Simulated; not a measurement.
## Zn (P6_3/mmc, 2 atoms in the cell): free strain along b against strain, fitted and tested on a withheld row

The database entry behind the starting cell differs from later determinations by our own check (about 0.3 % long), so it need not match the best structure at ambient conditions.

System: Zn (P6_3/mmc, 2 atoms in the cell), 2 Zn in the cell. From the study “Zn (P6_3/mmc, 2 atoms in the cell): modes against uniaxial strain along c”.

Method: DFT PBEsol, scalar-relativistic, plane waves, PAW; PAW set soft_1. Settings shared by all rows: cutoff 420 eV, 18×18×8 k-mesh. The PAW files were made for PBE; the program adapts parts of them to the functional of the run, but their partial waves stay those of PBE, an approximation that was not tested in this session. Only the zone centre was solved, so an instability at another wavevector cannot show here.

Stress is positive in compression; energies are extrapolated to zero smearing, and E0 is that at rest; the edges not held and the atoms are relaxed in each cell; all runs use 18×18×8 k points and Methfessel-Paxton smearing of 0.2 eV.

Results; the value marked ? is withheld:

```tsv
strain (%)	free strain along b (%)
-4	1.103
-3	0.847
-2	0.576
-1	0.263
0	0.000
1	-0.177
2	?
3	-0.443
4	-0.521
```

What free strain along b should the row at strain = 2 % hold? Fit a suitable law to the other rows.

**Law.** A free edge answers a strain in proportion at first, so a cubic holds the ratio and its change. In symbols, y = c0 + c1 x + c2 x² + c3 x³, both in %, with free strain along b in %.

**Fit.** Least squares on 8 rows gives c0 = 0.028878, c1 = -0.23465, c2 = 0.017207 and c3 = 0.0019913.

```tsv
strain (%)	computed	fit	computed − fit
-4	1.103	1.1153	-0.0123
-3	0.847	0.8339	0.0131
-2	0.576	0.5511	0.0249
-1	0.263	0.2787	-0.0157
0	0.000	0.0289	-0.0289
1	-0.177	-0.1866	0.0096
3	-0.443	-0.4664	0.0234
4	-0.521	-0.5070	-0.0140
```

At zero strain the ratio is −c1 = 0.235, the Poisson ratio for this pair of directions.

**Prediction.** At strain = 2 % the law predicts -0.3557 %. The computed value is -0.334 %, 0.0217 above the prediction (6.1 % of it). The row lies between fitted rows, so this is an interpolation. The miss is about equal to the rms residual of the fit, 0.0189.

Measured cost of this study's runs, whether or not they are used above (PBEsol, Zn, 2 atoms, k-mesh 18×18×8, cutoff 420 eV), all on 4 threads of Arm Neoverse V2, shared host:

| run | runs | wall time |
| --- | --- | --- |
| cell relaxation | 10 | 5.9 to 10 s each |
| DFPT phonons | 9 | 12 to 13 s each |

[Logs are printed without paths, hosts, clocks, repeated set-up lines and the standing remarks that a program may print on its own settings, such as how far it seeks lower states.]

[Hosts, paths, dates, database ids (printed as entryN), source tags and the programs' standing remarks are cut or masked in the printed files.]
